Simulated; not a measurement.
## ZnS (F-43m): optical mode 2 T2, singlet against strain, fitted and tested on a withheld row

The database entry behind the starting cell differs from later determinations by our own check (about 0.1 % short), so it need not match the best structure at ambient conditions.

System: ZnS (F-43m), 1 S and 1 Zn in the cell. From the study “ZnS (F-43m): modes against uniaxial strain along [001]”.

Method: DFT LDA, scalar-relativistic, plane waves, PAW; PAW set soft_1. Settings shared by all rows: cutoff 420 eV. These are harmonic frequencies at zero temperature: anharmonic shifts, linewidths and thermal expansion are left out. The PAW files were made for PBE; the program adapts parts of them to the functional of the run, but their partial waves stay those of PBE, an approximation that was not tested in this session. Only the zone centre was solved, so an instability at another wavevector cannot show here.

Without the LO-TO term; optical modes are counted from below at rest and tracked from member to member by their patterns, and modes that stay within 0.3 cm⁻¹ of each other stand once; labels, where given, are those at rest; the edges not held and the atoms are relaxed in each cell.

Computed values, one withheld:

| strain (%) | optical mode 2 T2, singlet (cm⁻¹) |
| --- | --- |
| -4 | 288.72 |
| -3 | 289.49 |
| -2 | 290.10 |
| -1 | 290.53 |
| 0 | ? |
| 1 | 290.85 |
| 2 | 290.72 |
| 3 | 290.40 |
| 4 | 289.87 |

**Question.** Fit the rows given and predict the optical mode 2 T2, singlet at strain = 0 %.

**Law.** A mode that keeps its pattern shifts smoothly with strain, linearly at first; a cubic holds the slope and its change. In symbols, ω = c0 + c1 x + c2 x² + c3 x³, x in %, with optical mode 2 T2, singlet in cm⁻¹.

**Fit.** Least squares on 8 rows gives c0 = 290.782, c1 = 0.16019, c2 = -0.092984 and c3 = -0.0010185.

| strain (%) | computed | fit | computed − fit |
| --- | --- | --- | --- |
| -4 | 288.72 | 288.719 | 0.001 |
| -3 | 289.49 | 289.492 | -0.002 |
| -2 | 290.10 | 290.098 | 0.002 |
| -1 | 290.53 | 290.530 | 0.000 |
| 1 | 290.85 | 290.848 | 0.002 |
| 2 | 290.72 | 290.722 | -0.002 |
| 3 | 290.40 | 290.398 | 0.002 |
| 4 | 289.87 | 289.870 | 0.000 |

At zero strain the mode shifts by 0.16 cm⁻¹, or 0.0551 %, for each percent of strain.

**Prediction.** At strain = 0 % the law predicts 290.782 cm⁻¹. The computed value is 290.72 cm⁻¹, 0.062 below the prediction (under 0.1 % of it). The row lies between fitted rows, so this is an interpolation. The miss is 37 times the rms residual of the fit, 0.002.

So the prediction fails: the law follows the fitted rows but not this one.

Measured cost of this study's runs, whether or not they are used above (LDA, ZnS, 2 atoms, cutoff 420 eV), all on 4 threads of Arm Neoverse V1, shared host:

| run | k-mesh | runs | wall time |
| --- | --- | --- | --- |
| cell relaxation | 10×10×10 | 1 | 4.4 s |
| cell relaxation | 12×12×12 | 9 | 3.8 to 11 s each |
| DFPT phonons | 12×12×12 | 9 | 32 s to 1.9 min each |

[Hosts, paths, dates, database ids (printed as entryN), source tags and the programs' standing remarks are cut or masked in the printed files.]
